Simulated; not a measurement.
## Bands, cutoff and cost in G0W0 for CaF2 (Fluorite)

How do accuracy and time trade against each other in G0W0 on CaF2 (Fluorite)?

Main program and level: unnamed code; G0W0 on PBE, plane waves, PAW.

### 1. The starting structure

The structure is cubic, space group Fm-3m (No. 225). The conventional cell has a = 5.462 Å, b = 5.462 Å, c = 5.462 Å, α = 90.00°, β = 90.00°, γ = 90.00°. Nearest to Ca lie 8 F at 2.37 Å. Nearest to F lie 4 Ca at 2.37 Å. Farther neighbours and most contacts between anions are not listed.

The cell and positions come from the Crystallography Open Database and are kept as given unless a step says otherwise. The default PAW set here is soft_2. Its files were made with PBE.

### 2. 42 empty bands, screening to 60 eV

G0W0 replaces the xc potential by the self-energy, built once from these orbitals. Only a window of levels is corrected, while the sums run over the empty bands that the input names.

Input file input.yaml:

```yaml
crystal:
  lattice:
    - [0.0, 2.731, 2.731]
    - [2.731, 0.0, 2.731]
    - [2.731, 2.731, 0.0]
  atoms:
    - { symbol: Ca, position: [0.0, 0.0, 0.0] }
    - { symbol: F, position: [0.25, 0.25, 0.25] }
    - { symbol: F, position: [0.75, 0.75, 0.75] }
kpoints:
  mp_grid: { grid: [6, 6, 6] }
hamiltonian:
  xc: pbe
scf:
  occupations: { method: fixed }
gw:
  n_empty_bands: 42
  ecut_chi: 60
  qp_bands: [v2, c2]
  qp_kpoints: band_edges
  screening: { model: contour_deformation }
```

On the command line:

```bash
dft run input.yaml --threads 3 --pin off --max-ram 92160MiB --backend cuda --events-out ev --progress --plain --runs-dir out --devices 1 --max-vram 13GiB  # rebuilt from the run's record
```

Numbers of over 12 decimals in the logs are rounded to 6 here.

The log of the run:

```text
GPUs: using 1 of 1 available (devices: 1).
Engine: dft, x86_64-unknown-linux-gnu
Pseudopotentials: kind: paw
Pseudopotential: Ca, paw, valence charge 10, recommended cutoff 420 eV (normal), Ca.paw
Pseudopotential: F, paw, valence charge 7, recommended cutoff 420 eV (normal), F.paw
Functional definition: PBE
  parameter kappa = 0.804
  parameter beta = 0.066725
  exchange = pbe_x(kappa = kappa, mu = beta*pi^2/3)
  correlation = pbe_c(beta = beta)
device memory: the entry about to start is reckoned to put 0.5 GiB on a device that reports 70.6 GiB free (of which the cap on the GPU budget leaves the run 13.0 GiB)
GPU FFT provider: cuFFT
GPU libraries: cuBLAS 13.8.2, cuFFT 12.4.0, cuSOLVER 12.3.4
Crystal: 3 atoms, lattice volume = 40.738 Å³
Basis set: ecut = 420 eV, 821 PW (Γ)
Bands: 16, of which v1, the nominal top of the filled ones, is band 12 counted from 1 (11 counted from 0)
Symmetry: 48 space group operations
Space group: Fm-3m (ITA 225), of the structure as read, at distance tolerance 3.4e-5 Å
k-points: 16 of 216
Non-local potential: Ca, projectors of the file, l = 0: 3, l = 1: 2, l = 2: 2
Non-local potential: F, projectors of the file, l = 0: 2, l = 1: 2, l = 2: 1
PAW form: soft (Blöchl's): semilocal exchange-correlation on the pseudo side does not see the compensation charge
PAW one-centre angular grid: Ca, 110 points (default); XC on 64 Gauss nodes
PAW one-centre angular grid: F, 110 points (default); XC on 64 Gauss nodes
Initial density: superposition of atomic densities (neutral atoms: chi_scale 0, normalization atom), corrected by the library's trained network
Initial wavefunctions: pseudopotential atomic-orbital guess
GPU buffer pool allocated for 19683 grid points (all kernels)
GPU transforms: local potential and band sums: pruned to the plane-wave sphere, on 25×25×25
Functional: x = pbe(κ = 0.804, μ = 0.219515), c = pbe(β = 0.066725)
SCF iter   1: F=—  HF=-3439.803417 eV  |F-HF|=—  |Δ(HF+E_count)|=         —  Δρ=6.22e-4  dr2=6.34e-5  ethr=1.77e-3  ⟨swp⟩=4.1  Hψ=1297  notcnv=0  defer=16
preconditioner: auto → none  [insulator: Δε(μ)=7.307 eV  Ē_g=18.427 eV  n_scr=14 (ndim 8)  ℏωp=27.3 eV  f_vac=0.118  ε∞_Penn≈3.2]
SCF iter   2: F=—  HF=-3439.803746 eV  |F-HF|=—  |Δ(HF+E_count)|=   3.29e-4  Δρ=5.86e-4  dr2=9.60e-5  ethr=2.64e-7  ⟨swp⟩=2.1  Hψ=626  notcnv=0  defer=29
SCF iter   3: F=—  HF=-3439.803757 eV  |F-HF|=—  |Δ(HF+E_count)|=   1.11e-5  Δρ=2.11e-4  dr2=9.15e-6  ethr=2.64e-7  ⟨swp⟩=2.0  Hψ=352  notcnv=0  defer=29
SCF iter   4: F=—  HF=-3439.803808 eV  |F-HF|=—  |Δ(HF+E_count)|=   5.12e-5  Δρ=9.15e-5  dr2=3.05e-6  ethr=3.81e-8  ⟨swp⟩=2.0  Hψ=447  notcnv=0  defer=32
SCF iter   5: F=—  HF=-3439.803808 eV  |F-HF|=—  |Δ(HF+E_count)|=   4.39e-7  Δρ=5.24e-5  dr2=9.93e-7  ethr=1.27e-8  ⟨swp⟩=2.0  Hψ=390  notcnv=0  defer=32
SCF iter   6: F=—  HF=-3439.803808 eV  |F-HF|=—  |Δ(HF+E_count)|=   2.31e-7  Δρ=2.44e-5  dr2=2.27e-7  ethr=4.14e-9  ⟨swp⟩=2.1  Hψ=326  notcnv=0  defer=32
SCF iter   7: F=-3439.803808 eV  HF=-3439.803808 eV  |F-HF|=4.22e-9  |Δ(HF+E_count)|=   7.19e-8  Δρ=3.60e-6  dr2=4.80e-9  ethr=4.17e-10  ⟨swp⟩=5.6  Hψ=1138  notcnv=0
SCF 1 converged in 7 iterations: F = -3439.803808 eV  dr2 = 4.80e-9
  greatest PAW one-centre occupation: 0.995 electrons in one spin orbital (limit 2), on the Ca atom at site 0 (counted from 0), in its partial waves of l = 0
device memory: the entry about to start is reckoned to put 0.5 GiB on a device that reports 65.4 GiB free (of which the cap on the GPU budget leaves the run 13.0 GiB)
NSCF: frozen V_eff on 16 k-points, pencils in batches of 32, up to order 64
the band table was solved once the SCF had ended and its energy, with any forces and stress, was formed, with the checks that follow a solve (1364 applications of the Hamiltonian). They found nothing against the state; the energy, forces and stress were not computed again (output.eigenvalues in the input reference)
device memory: the entry about to start is reckoned to put 1.1 GiB on a device that reports 64.8 GiB free (of which the cap on the GPU budget leaves the run 13.0 GiB)
NSCF: frozen V_eff on 16 k-points
G₀W₀ screening: q 1/16
[... further progress lines ...]
device memory: the entry about to start is reckoned to put 0.3 GiB on a device that reports 64.5 GiB free (of which the cap on the GPU budget leaves the run 13.0 GiB)
NSCF: frozen V_eff on 1 k-points
device memory: the entry about to start is reckoned to put 0.3 GiB on a device that reports 64.5 GiB free (of which the cap on the GPU budget leaves the run 13.0 GiB)
NSCF: frozen V_eff on 1 k-points
SCF converged after 7 iterations
Free energy (F): -3439.803808 eV
Harris-Foulkes:  -3439.803808 eV  (|F-HF|=4.22e-9)
Internal energy: -3439.803808 eV  (E = F + TS)
E sigma→0 (E₀):  -3439.803808 eV
Fermi energy:    3.326241 eV
--- Per-component energies (eV) ---
  E_band       = -186.471917
  E_kinetic    = 694.018901
  E_local      = -1788.711952  (includes V_loc(G=0)·N_el)
  E_nonlocal   = 210.141492
  E_hartree    = 636.789229
  E_xc         = -299.060154
  E_vxc        = -378.627696  (∫ρ·V_xc dr)
  E_paw        = -1259.595069  (= ΣΔE_a)
  E_vpaw       = -196.873363  (= ΣTr[D̂ρ^β])
  E_aug_tail   = 0.004108  (compensation charges beyond the density's cutoff)
  E_ewald      = -1633.390363
  E_smearing   = -0.000000  (= −TS)
  E_closure    = -0.000000  (closes the sum)
  Σ components = -3439.803808   (vs F -3439.803808, Δ=0.00e0)
--- Band table (eV; the first three rows and the last of 16) ---
  k-point 0: bands = [... 8 lower, 1.2227, 3.0716, 3.0716, 3.0716, 10.6274, 12.4977, 12.4977, 14.5524]
  k-point 1: bands = [... 8 lower, 1.4385, 2.7732, 2.9485, 2.9485, 11.3001, 12.5530, 12.5530, 14.3153]
  k-point 2: bands = [... 8 lower, 1.8552, 2.2841, 2.6729, 2.6729, 12.5040, 12.6606, 12.6606, 14.1258]
  k-point 15: bands = [... 8 lower, 1.9750, 2.6158, 3.0223, 3.2647, 11.6804, 13.0270, 13.1748, 13.6007]
--- G₀W₀: contour deformation, 5 samples at zero and on the imaginary axis and 2 off it, 216 q-points, 42 empty bands' worth ---
  eigenvalues of the whole cell's RPA ε∞ on this k-mesh (on a slab, of 1 + 4πα/V) = 2.2005, 2.2005, 2.2005; static W/v taken at q = 0 is 0.454439
  bands read: the sum over 54 bands ends inside a degenerate multiplet in 4 slots, whose members it reads at an even weight; the widest, k=1: bands 54 to 55 (counted from 1) at 1/2 each
  gw.qp_kpoints: band_edges: 16 of 16 stored k-points solved, in 2 passes; an edge of the gap read off the rows below is read off those points alone
  `?` marks the rows in doubt; gw_qp.tsv's column doubts and the gw_qp event give each row's grounds
    ik  band        ε_KS         Σx   Σc(E_QP)       V_xc       Z   E_QP_lin       E_QP  E_QP is
     0    11      3.0716   -31.6496     5.5951   -23.9150  0.8017     0.8824     0.9321  root
     0    12      3.0716   -31.6496     5.5951   -23.9150  0.8017     0.8824     0.9321  root
     0    13     10.6274    -5.9944    -3.2427   -10.2757  0.8860    11.6714    11.6660  root
     0    14     12.4977    -7.9427    -4.3335   -15.6105  0.8563    15.9349    15.8320  root ?
     1    11      2.9485   -31.4241     5.5814   -23.6868  0.8013     0.7415     0.7926  root
     1    12      2.9485   -31.4241     5.5814   -23.6868  0.8013     0.7415     0.7926  root
     1    13     11.3001    -6.6369    -3.1825   -10.9641  0.8819    12.4517    12.4449  root
     1    14     12.5530    -8.1272    -4.3171   -15.7743  0.8553    15.9865    15.8830  root ?
     2    11      2.6729   -31.0755     5.5835   -23.2941  0.7999     0.4200     0.4750  root
     2    12      2.6729   -31.0755     5.5835   -23.2941  0.7999     0.4200     0.4750  root
     2    13     12.5040    -7.3806    -3.4252   -12.6423  0.8729    14.3620    14.3405  root
     2    14     12.6606    -8.3576    -4.3170   -16.0107  0.8536    16.1029    15.9967  root ?
     3    11      2.4912   -31.0187     5.6191   -23.1669  0.7986     0.2003     0.2585  root
     3    12      2.4912   -31.0187     5.6191   -23.1669  0.7986     0.2003     0.2585  root
     3    13     12.7124    -8.3964    -4.3343   -16.0776  0.8528    16.1676    16.0593  root ?
     3    14     12.7124    -8.3964    -4.3343   -16.0776  0.8528    16.1676    16.0593  root ?
     4    11      3.0825   -31.7016     5.5997   -23.9702  0.8016     0.9015     0.9508  root
     4    12      3.0825   -31.7016     5.5997   -23.9702  0.8016     0.9015     0.9508  root
     4    13     11.5143    -6.9108    -3.1580   -11.2665  0.8799    12.7195    12.7118  root
     4    14     12.4304    -8.0054    -4.2146   -15.3964  0.8576    15.6967    15.6068  root
     5    11      2.9301   -31.4057     5.5805   -23.6725  0.8010     0.7262     0.7774  root
     5    12      2.9566   -31.5045     5.5941   -23.7640  0.8009     0.7594     0.8102  root
     5    13     12.0614    -8.0843    -3.6017   -14.1092  0.8638    14.5280    14.4845  root
     5    14     12.8655    -8.2786    -4.4542   -16.1838  0.8519    16.4356    16.3165  root ?
     6    11      2.6335   -31.0526     5.5936   -23.2667  0.7993     0.3860     0.4412  root
     6    12      2.7689   -31.2492     5.5886   -23.4827  0.8001     0.5375     0.5910  root
     6    13     12.1759    -8.0057    -3.8304   -14.5838  0.8604    14.9845    14.9236  root
     6    14     12.8702    -8.4446    -4.4150   -16.2788  0.8512    16.4064    16.2894  root ?
     7    11      2.3474   -30.5519     5.5669   -22.7385  0.7986     0.0414     0.1010  root
     7    12      2.9924   -31.5462     5.5919   -23.8168  0.8010     0.8047     0.8549  root
     7    13     12.2237    -7.6339    -3.8130   -14.0881  0.8630    14.9194    14.8647  root
     7    14     12.7219    -8.5438    -4.3097   -16.1920  0.8524    16.1680    16.0604  root ?
[...]
8    14     12.5670    -8.4157    -4.2568   -15.9654  0.8544    15.9610    15.8598  root ?
[...]
9    14     13.1554    -8.4143    -4.6085   -16.6111  0.8485    16.8817    16.7437  root ?
[...]
10    14     13.0633    -9.5557    -4.2506   -17.3075  0.8565    16.6740    16.5646  root ?
[...]
11    14     12.9884    -8.6272    -4.4475   -16.5315  0.8495    16.5679    16.4451  root ?
[...]
12    14     12.8490    -9.2856    -4.2413   -16.9885  0.8585    16.4146    16.3106  root ?
[...]
13    12      3.0799   -31.6481     5.5904   -23.9428  0.8013     0.9163     0.9650  root
    13    13     11.9195    -8.0496    -3.6741   -14.3053  0.8624    14.5520    14.5011  root
    13    14     12.9481    -8.3418    -4.4436   -16.2098  0.8514    16.4905    16.3725  root ?
    14    11      2.9901   -31.4791     5.5768   -23.7787  0.8009     0.8170     0.8666  root
    14    12      3.0424   -31.5583     5.5967   -23.8277  0.8012     0.8586     0.9084  root
    14    13     11.8884    -8.0527    -3.6722   -14.3147  0.8621    14.5294    14.4781  root
    14    14     12.9756    -8.5010    -4.4600   -16.4176  0.8502    16.5543    16.4322  root ?
    15    11      3.0223   -31.4522     5.5680   -23.7771  0.8010     0.8666     0.9152  root
    15    12      3.2647   -31.9754     5.6216   -24.2495  0.8019     1.1131     1.1604  root
    15    13     11.6804    -8.1849    -3.5862   -14.2938  0.8626    14.2503    14.2030  root
    15    14     13.0270    -9.2803    -4.2573   -17.0070  0.8578    16.6027    16.4964  root ?
```

Run time: 8.6 s. Hardware: 1 × NVIDIA H100 80GB HBM3 (shared by 6 runs) with 3 threads of AMD EPYC 7R13 (Zen 3), shared host; peak memory 0.98 GiB.

This step gave:

```yaml
bands_summed: 54
rpa_eps_infinity_on_this_mesh_eigenvalues: 2.201, 2.201, 2.201
plane_waves_in_the_screening_matrix: 51
q_points_in_the_mesh: 216
g0w0_gap_on_the_mesh: 10.43 eV
k_of_the_valence_top: 0, -0.5, -0.5
k_of_the_conduction_bottom: 0, 0, 0
starting_gap_on_the_mesh: 7.301 eV
z_at_the_valence_top: 0.8021
z_at_the_conduction_bottom: 0.8860
least_direct_g0w0_gap_on_the_computed_points: 10.73 eV
```

The gap on the mesh goes from 7.30 eV to 10.43 eV, a correction of +3.13 eV. Between the two edge states, bare exchange in place of the xc potential would open the gap by 12.00 eV, and correlation takes back 8.87 eV.

### 3. 121 empty bands, screening to 120 eV

Bands and screening cutoff are moved together, since each hides the error of the other.

input.yaml: that of step 2 with these lines changed.

```diff
@@ -16,4 +16,4 @@
 gw:
-  n_empty_bands: 42
-  ecut_chi: 60
+  n_empty_bands: 121
+  ecut_chi: 120
   qp_bands: [v2, c2]
```

The log of the run:

```text
GPUs: using 1 of 1 available (devices: 1).
[...]
GPU FFT provider: cuFFT
GPU libraries: cuBLAS 13.8.2, cuFFT 12.4.0, cuSOLVER 12.3.4
Crystal: 3 atoms, lattice volume = 40.738 Å³
Basis set: ecut = 420 eV, 821 PW (Γ)
Bands: 16, of which v1, the nominal top of the filled ones, is band 12 counted from 1 (11 counted from 0)
Symmetry: 48 space group operations
[...]
k-points: 16 of 216
[...]
GPU buffer pool allocated for 19683 grid points (all kernels)
[...]
SCF iter   1: F=—  HF=-3439.803417 eV  |F-HF|=—  |Δ(HF+E_count)|=         —  Δρ=6.22e-4  dr2=6.34e-5  ethr=1.77e-3  ⟨swp⟩=4.1  Hψ=1297  notcnv=0  defer=16
[...]
SCF iter   7: F=-3439.803808 eV  HF=-3439.803808 eV  |F-HF|=4.22e-9  |Δ(HF+E_count)|=   7.19e-8  Δρ=3.60e-6  dr2=4.80e-9  ethr=4.17e-10  ⟨swp⟩=5.6  Hψ=1138  notcnv=0
SCF 1 converged in 7 iterations: F = -3439.803808 eV  dr2 = 4.80e-9
[...]
NSCF: frozen V_eff on 16 k-points, pencils in batches of 32, up to order 64
[...]
NSCF: frozen V_eff on 16 k-points
G₀W₀ screening: q 1/16
[... further progress lines ...]
[...]
SCF converged after 7 iterations
Free energy (F): -3439.803808 eV
[...]
Internal energy: -3439.803808 eV  (E = F + TS)
E sigma→0 (E₀):  -3439.803808 eV
Fermi energy:    3.326241 eV
[...]
--- Band table (eV; the first three rows and the last of 16) ---
  k-point 0: bands = [... 8 lower, 1.2227, 3.0716, 3.0716, 3.0716, 10.6274, 12.4977, 12.4977, 14.5524]
  k-point 1: bands = [... 8 lower, 1.4385, 2.7732, 2.9485, 2.9485, 11.3001, 12.5530, 12.5530, 14.3153]
  k-point 2: bands = [... 8 lower, 1.8552, 2.2841, 2.6729, 2.6729, 12.5040, 12.6606, 12.6606, 14.1258]
  k-point 15: bands = [... 8 lower, 1.9750, 2.6158, 3.0223, 3.2647, 11.6804, 13.0270, 13.1748, 13.6007]
[...]
0    11      3.0716   -31.6496     5.6042   -23.9150  0.7943     0.8932     0.9412  root
     0    12      3.0716   -31.6496     5.6042   -23.9150  0.7943     0.8932     0.9412  root
     0    13     10.6274    -5.9944    -3.3259   -10.2757  0.8844    11.5872    11.5828  root
     0    14     12.4977    -7.9427    -4.6269   -15.6105  0.8543    15.6195    15.5386  root
     1    11      2.9485   -31.4241     5.5896   -23.6868  0.7941     0.7513     0.8008  root
     1    12      2.9485   -31.4241     5.5896   -23.6868  0.7941     0.7513     0.8008  root
     1    13     11.3001    -6.6369    -3.2751   -10.9641  0.8798    12.3579    12.3523  root
     1    14     12.5530    -8.1272    -4.6067   -15.7743  0.8531    15.6750    15.5934  root
[...]
9    14     13.1554    -8.4143    -4.9138   -16.6111  0.8464    16.5470    16.4384  root ?
[...]
15    11      3.0223   -31.4522     5.5709   -23.7771  0.7938     0.8708     0.9181  root
    15    12      3.2647   -31.9754     5.6344   -24.2495  0.7943     1.1277     1.1731  root
    15    13     11.6804    -8.1849    -3.7909   -14.2938  0.8599    14.0367    13.9983  root
    15    14     13.0270    -9.2803    -4.5987   -17.0070  0.8536    16.2370    16.1550  root
```

Wall time 13 s (1 × NVIDIA H100 80GB HBM3 (shared by 6 runs) with 3 threads); peak memory 1.1 GiB; 16 s of CPU time.

Numbers from this step:

```
bands summed                                 : 133
RPA ε∞ on this mesh (eigenvalues)            : 2.193, 2.193, 2.193
plane waves in the screening matrix          : 113
q-points in the mesh                         : 216
G0W0 gap on the mesh                         : 10.34 eV
k of the valence top                         : 0, -0.5, -0.5
k of the conduction bottom                   : 0, 0, 0
starting gap on the mesh                     : 7.301 eV
Z at the valence top                         : 0.7944
Z at the conduction bottom                   : 0.8844
least direct G0W0 gap on the computed points : 10.64 eV
```

Against the run with 6×6×6 mesh, 42 empty bands, screening to 60 eV, the gap moves by −0.10 eV.

### 4. 261 empty bands, screening to 200 eV

input.yaml: that of step 3 with these lines changed.

```diff
@@ -16,4 +16,4 @@
 gw:
-  n_empty_bands: 121
-  ecut_chi: 120
+  n_empty_bands: 261
+  ecut_chi: 200.0
   qp_bands: [v2, c2]
```

The log of the run:

```text
GPUs: using 1 of 1 available (devices: 1).
[...]
GPU FFT provider: cuFFT
GPU libraries: cuBLAS 13.8.2, cuFFT 12.4.0, cuSOLVER 12.3.4
Crystal: 3 atoms, lattice volume = 40.738 Å³
Basis set: ecut = 420 eV, 821 PW (Γ)
Bands: 16, of which v1, the nominal top of the filled ones, is band 12 counted from 1 (11 counted from 0)
Symmetry: 48 space group operations
[...]
k-points: 16 of 216
[...]
1    14     12.5530    -8.1272    -4.7469   -15.7743  0.8518    15.5259    15.4532  root
[...]
15    11      3.0223   -31.4522     5.3853   -23.7771  0.7900     0.6759     0.7325  root
    15    12      3.2647   -31.9754     5.4430   -24.2495  0.7904     0.9269     0.9817  root
    15    13     11.6804    -8.1849    -3.9154   -14.2938  0.8586    13.9075    13.8739  root
    15    14     13.0270    -9.2803    -4.7361   -17.0070  0.8522    16.0908    16.0176  root
[key lines of the parts left out:]
SCF converged after 7 iterations
Free energy (F): -3439.803808 eV
Fermi energy:    3.326241 eV
```

The job ended after 12 s (1 × NVIDIA H100 80GB HBM3 (shared by 6 runs) with 3 threads; peak memory 1.3 GiB).

Numbers from this step:

```
bands summed                                 : 273
RPA ε∞ on this mesh (eigenvalues)            : 2.189, 2.189, 2.189
plane waves in the screening matrix          : 259
G0W0 gap on the mesh                         : 10.52 eV
k of the valence top                         : 0, -0.5, -0.5
k of the conduction bottom                   : 0, 0, 0
starting gap on the mesh                     : 7.301 eV
least direct G0W0 gap on the computed points : 10.81 eV
```

Against the run with 6×6×6 mesh, 121 empty bands, screening to 120 eV, the gap moves by +0.18 eV.

(Continued in part 2 of 2.)

[Paths, hosts, dates, memory and timing lines, banners, echoed tables and standing remarks are left out of the program output.]

[Logs are printed without paths, hosts, clocks, repeated set-up lines and the standing remarks that a program may print on its own settings, such as how far it seeks lower states.]

[Runs of the session that timed out or met a known fault of the program may be left out.]

[Cells called generated may have been cut or substituted from an entry of the Crystallography Open Database or the Materials Project.]

[Hosts, paths, dates, database ids (printed as entryN), source tags and the programs' standing remarks are cut or masked in the printed files.]
